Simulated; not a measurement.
# Charge state +1 of P_O in SiO2 (P3_121), part 2 of 2

Aim: the structure, spin and electronic states of P_O in SiO2 (P3_121) with charge +1. The model is a cell of 72 host atoms with 1 O taken out and 1 P put in.

Plane-wave PAW DFT, r2SCAN; relaxation and single points of a defect supercell at fixed charge in a uniform background.

So far: Starting point; Relaxation, r2SCAN.

**3. Single point**

Level of this step: plane-wave PAW DFT, r2SCAN; single point of a charged defect supercell on the structure relaxed with r2SCAN; PAW set soft_1.

Defect states can disperse in a cell of this size, so the energy is taken again at a 2×2×2 shifted mesh, on the relaxed structure. This run also reports how far each state near the gap is spread, and the spin density at the nuclei.

The sampling is now a 2×2×2 shifted mesh.

qp1_M2.point/input.yaml

```yaml
crystal:
  checkpoint: "../qp1_M2.relax.run"
  host: checkpoint
total_charge: 1
basis:
  ecutwfc: 500
  xc_grid: 2
hamiltonian:
  xc: r2scan
  pseudopotentials: { kind: paw, paw: { folder: soft_1 } }
kpoints:
  mp_grid: { grid: [2, 2, 2], shift: [0.5, 0.5, 0.5] }
magnetization:
  spin_polarized: true
  initial_magnetization: 2
  spin_locking: { lock_magnetization: hard }
scf:
  occupations: { method: fermi_dirac, width: 0.01 }
  max_iter: 60
output:
  forces: true
  eigenvalues: true
  charged_corrections:
    epsilon: [2.49, 2.49, 2.52]
    static_epsilon: [4.64, 4.64, 4.86]
    defect_position: [0.293394, 0.427913, 0.558959]
  eigenstates: { localisation: true }
  populations: true
  efg: {}
checkpoint:
  read: "../qp1_M2.relax.run"
  write: "../qp1_M2.point.run"
  compress: false
  write_wavefunctions: false
  write_every: 100000
```

Started as:

```bash
$ dft run input.yaml --threads 4 --pin off --max-ram 15073MiB --backend cpu --events-out ev --progress --plain --runs-dir out
```

Numbers of over 12 decimals in the logs are rounded to 6 here.

The log of the run:

```text
[...]
crystal.checkpoint: the structure is that of <dir>, a `relax` run, at its step 10: its result, under r2scan at a charge of 1 e; 72 atoms read, 0 with a starting moment; crystal.structure_sha256 for this input is
[...]
Crystal: 72 atoms, lattice volume = 908.797 Å³
Basis set: ecut = 500 eV, 23025 PW (Γ), exchange–correlation on 144×144×160 points (8 copies of the dense FFT grid, shifted against one another)
Bands: 264, of which v1, the nominal top of the filled ones, is band 191 counted from 1 (190 counted from 0)
Symmetry: 1 space group operations
[...]
k-points: 4 of 8 (time reversal used)
[...]
Stability of the state it starts from, as read at its close in the collinear treatment: not read, because the mixer in use, unlike msr1, does not test its closes by its own steps (another_mixer); its run was given moments
Starting moments: Σ|m| = 2 μB on 72 of 72 sites; this step starts from the density that it was given
[...]
SCF iter   5: F=-42912.664282 eV  HF=-42912.664282 eV  |F-HF|=1.12e-8  |Δ(HF+E_count)|=   5.84e-8  Δρ=1.37e-6 (↑1.37e-6 ↓1.24e-6)  dr2=4.80e-8  dr2_τ=4.96e-10  dr2_m=1.46e-9  M=2.000 μB ∫|m|=2.120 μB  ethr=2.62e-11  ⟨swp⟩=6.9  Hψ=8847  notcnv=0
SCF 1 converged in 5 iterations: F = -42912.664282 eV  dr2 = 4.80e-8
[...]
this state was not tested for a lower state beside it, because the mixer in use, unlike msr1, does not test its closes by its own steps (another_mixer; see scf.mixing.algorithm and scf.lower_state_search)
SCF converged after 5 iterations
Magnetization: 2.0000 μB (192.0000 up, 190.0000 down)
Absolute magnetization: 2.1222 μB (∫|ρ↑−ρ↓|, with the PAW one-centre terms)
[...]
Per-site moments (μB) at R_I (Å): [(4.842310963576145e-6, 0.665459), (-7.399387730760157e-5, 0.661109), (-1.97827284822386e-6, 0.661140), [... 69 left out ...]
Free energy (F): -42912.664282 eV
[...]
Internal energy: -42912.664282 eV  (E = F + TS)
E sigma→0 (E₀):  -42912.664282 eV
Fermi energy:    3.743865 (↑ 6.098686, ↓ 3.426664) eV
[...]
--- Forces (eV/Å), atoms counted from 1 ---
  atom   1  Si     0.00119259    -0.00349115     0.00108850
  atom   2  Si    -0.00450351    -0.00071558     0.00137212
  [... 1 atom left out ...]
  atom   4  O      0.00339090    -0.00091006     0.00604638
  [... 4 atoms left out ...]
  atom   9  O     -0.00032573     0.00256224     0.00116248
  atom  10  Si     0.00301837    -0.00712493    -0.00381305
  [... 3 atoms left out ...]
  atom  14  P      0.00034915    -0.00149961     0.00087814
  atom  15  O      0.00167611     0.00694588    -0.00727564
  atom  16  O     -0.00317274     0.00418333    -0.00444418
  [... 13 atoms left out ...]
  atom  30  Si    -0.00238081    -0.00425376     0.00158875
  [... 3 atoms left out ...]
  atom  34  O     -0.00203442     0.00533173    -0.00958383
  atom  35  O      0.00872101     0.00433579     0.00542420
  [... 9 atoms left out ...]
  atom  45  O     -0.00028856    -0.00091850    -0.00147889
  [... 27 atoms left out ...]
  max |Σ_I F_I| component: 2.25e-3 eV/Å
--- PAW observables at the nuclei: V_zz in 10²¹ V/m², potentials from the cell's mean, atoms counted from 1 ---
  [... 6 lines on atoms farther from the defect left out ...]
  atom   4  O  V_zz =    +8.954695   η = 0.3363   by run symmetry: allowed
            electrostatic potential = -619.033965 V   contact ρ = 2152.523491 e/Å³   contact ρ_s (e/Å³): all electrons +0.056922, valence +0.118978
  [... 8 lines on atoms farther from the defect left out ...]
  atom   9  O  V_zz =    +8.635492   η = 0.2248   by run symmetry: allowed
[...]
atom  10  Si V_zz =    +2.961127   η = 0.0727   by run symmetry: allowed
[...]
atom  14  P  V_zz =   -11.714517   η = 0.2775   by run symmetry: allowed
[...]
atom  15  O  V_zz =    +8.776739   η = 0.0181   by run symmetry: allowed
[...]
atom  16  O  V_zz =    +8.142818   η = 0.2337   by run symmetry: allowed
[...]
atom  30  Si V_zz =    +3.971890   η = 0.2407   by run symmetry: allowed
[...]
atom  34  O  V_zz =    +8.711394   η = 0.2372   by run symmetry: allowed
[...]
atom  35  O  V_zz =    +8.285878   η = 0.2793   by run symmetry: allowed
[...]
atom  45  O  V_zz =    +8.841027   η = 0.2864   by run symmetry: allowed
[...]
F Makov-Payne    = n/a  (the rows are of the electrons' constant alone; dft place-levels tells what screens the charge)
[...]
--- Band table (eV; the first three rows and the last of 8) ---
[...]
[... further k-points left out ...]
--- Löwdin populations: 72 sites ---
  site symbol       q [e]    m [muB]
     0     Si      2.1924    -0.0000
     1     Si      2.1922    -0.0012
  [... 1 atom left out ...]
     3      O      6.7631     0.0332
  [... 4 atoms left out ...]
     8      O      6.7824     0.0024
     9     Si      2.4184    -0.0019
  [... 3 atoms left out ...]
    13      P      4.7881     1.7151
    14      O      6.7581     0.0460
    15      O      6.7631     0.0395
  [... 13 atoms left out ...]
    29     Si      2.4131     0.0029
  [... 3 atoms left out ...]
    33      O      6.7654     0.0220
    34      O      6.7742     0.0167
  [... 9 atoms left out ...]
    44      O      6.7887     0.0019
  [... 27 atoms left out ...]
  spilling = 0.013719 (of n_electrons = 382.000000)
```

It took 4.6 min on 4 threads of Arm Neoverse V1, shared host; peak memory 6.1 GiB.

Reading the cycles: dr2 is the Hartree energy of the density residual (eV), the measure of convergence; HF is the Harris–Foulkes estimate of the energy, which meets the free energy F at convergence.

Under r2SCAN at a 2×2×2 shifted mesh the largest force component on this structure is 0.01 eV/Å.

From eigenstates.tsv, first k-point; energies on the run's zero. The participation number counts the atoms that a state is spread over, of 72; bands count from 0.

```
spin  band  energy (eV)  occupation  participation  largest share on  share
down   184        2.067        1.00           35.2                O5   0.06
down   185        2.080        1.00           33.3               O59   0.07
down   186        2.113        1.00           34.3               O67   0.05
down   187        2.143        1.00           30.4               O61   0.06
down   188        2.169        1.00           26.3               O62   0.09
down   189        2.339        1.00           12.3               P14   0.21
down   190        4.512        0.00            2.5               P14   0.62
down   191        5.443        0.00            2.0               P14   0.70
down   192        9.682        0.00           67.3                O9   0.02
down   193       10.147        0.00           11.2               P14   0.22
down   194       10.315        0.00           32.6               P14   0.10
  up   186        2.104        1.00           34.9               O61   0.06
  up   187        2.121        1.00           31.9               O49   0.07
  up   188        2.153        1.00           24.9               O62   0.09
  up   189        2.190        1.00           33.0               P14   0.07
  up   190        2.449        1.00            4.9               P14   0.43
  up   191        2.973        1.00            2.4               P14   0.64
  up   192        9.556        0.00           10.2               P14   0.23
  up   193        9.668        0.00           25.8               P14   0.15
  up   194        9.870        0.00            8.5               P14   0.28
  up   195       10.356        0.00           53.5              Si10   0.04
  up   196       10.422        0.00           57.3              Si30   0.03
```

Under r2SCAN at the first k-point of a 2×2×2 shifted mesh, the highest filled state is spin up, spread over 2 of 72 atoms, and the lowest empty one, 1.54 eV above it, is spin down, spread over 3 of 72 atoms.

Valence electrons by atom (Löwdin), nearest atoms first, with the excess over far atoms of the same element, which can also hold differences between inequivalent host sites (the log counts sites from 0):

```
atom  distance from the centre (Å)  electrons  excess
 P14                          0.57      4.788       -
Si10                          1.99      2.418   0.224
Si30                          2.03      2.413   0.219
 O16                          2.68      6.763  -0.023
 O15                          2.69      6.758  -0.028
  O4                          2.78      6.763  -0.023
 O34                          2.86      6.765  -0.020
 O35                          2.99      6.774  -0.012
```

The largest moments in the atoms' spheres: P14 0.74, O15 0.04, O70 0.03, O16 0.03, O58 0.03, O4 0.03 μB.

Contact couplings A = (2/3) μ0 ge μB gN μN ρs / (2S h), for each element's most abundant magnetic isotope:

```
atom  isotope  distance from the centre (Å)  contact spin density (e/Å³)  A (MHz)
 P14      31P                          0.57                         4.70    631.1
 O70      17O                          3.50                        0.303    -13.6
 O16      17O                          2.68                        0.280    -12.6
Si30     29Si                          2.03                        0.177    -11.7
 O15      17O                          2.69                        0.212     -9.5
 O26      17O                          3.31                        0.156     -7.0
 O58      17O                          3.53                        0.126     -5.7
 O51      17O                          3.57                        0.111     -5.0
 O27      17O                          3.33                       0.0868     -3.9
 O35      17O                          2.99                       0.0858     -3.9
```

**4. What came out**

| Quantity | Value |
| --- | --- |
| charge | +1 |
| total moment | 2.00 μB, locked in the input |
| energy gained in the first finished relaxation of this state as set up | 17.45 eV, from the randomly displaced start |
| largest displacement from the ideal sites | 0.58 Å |
| neighbours of P14 | Si 2.20, Si 2.23, O 2.93, O 2.94, O 2.95, O 3.00, O 3.00, O 3.05 Å |
| move of P14 off its site | 0.58 Å |
| highest filled state at the first k-point | spin up, spread over 2 of 72 atoms |
| lowest empty state at the first k-point | 1.54 eV above it, spin down, spread over 3 of 72 atoms |
| largest contact hyperfine coupling | 631 MHz (31P, P14) |

In words: At charge +1 the cell relaxes by 17.45 eV from its start (a figure that depends in part on that start) in its first finished relaxation; after the last one (r2SCAN) atoms stand up to 0.58 Å from the ideal sites; at the first k-point the highest filled state is spread over 2 of 72 atoms and the lowest empty one lies 1.54 eV above it. The energy fell by 17.453 eV from the randomly displaced start; against the sites as typed, P14 ends farthest off, by 0.58 Å, once the mean shift is taken out. Keep in mind: r2SCAN makes the gap too small and tends to spread out bound carriers.

[Logs are printed without paths, hosts, clocks, repeated set-up lines and the standing remarks that a program may print on its own settings, such as how far it seeks lower states.]

[Hosts, paths, dates, database ids (printed as entryN), source tags and the programs' standing remarks are cut or masked in the printed files.]

[A defect's name tells the site on which it was built; relaxed atoms can leave that site.]

[For some hosts the program warned that the k-mesh of the response run may be too coarse for force constants and the static dielectric constant; such warnings are not shown here.]
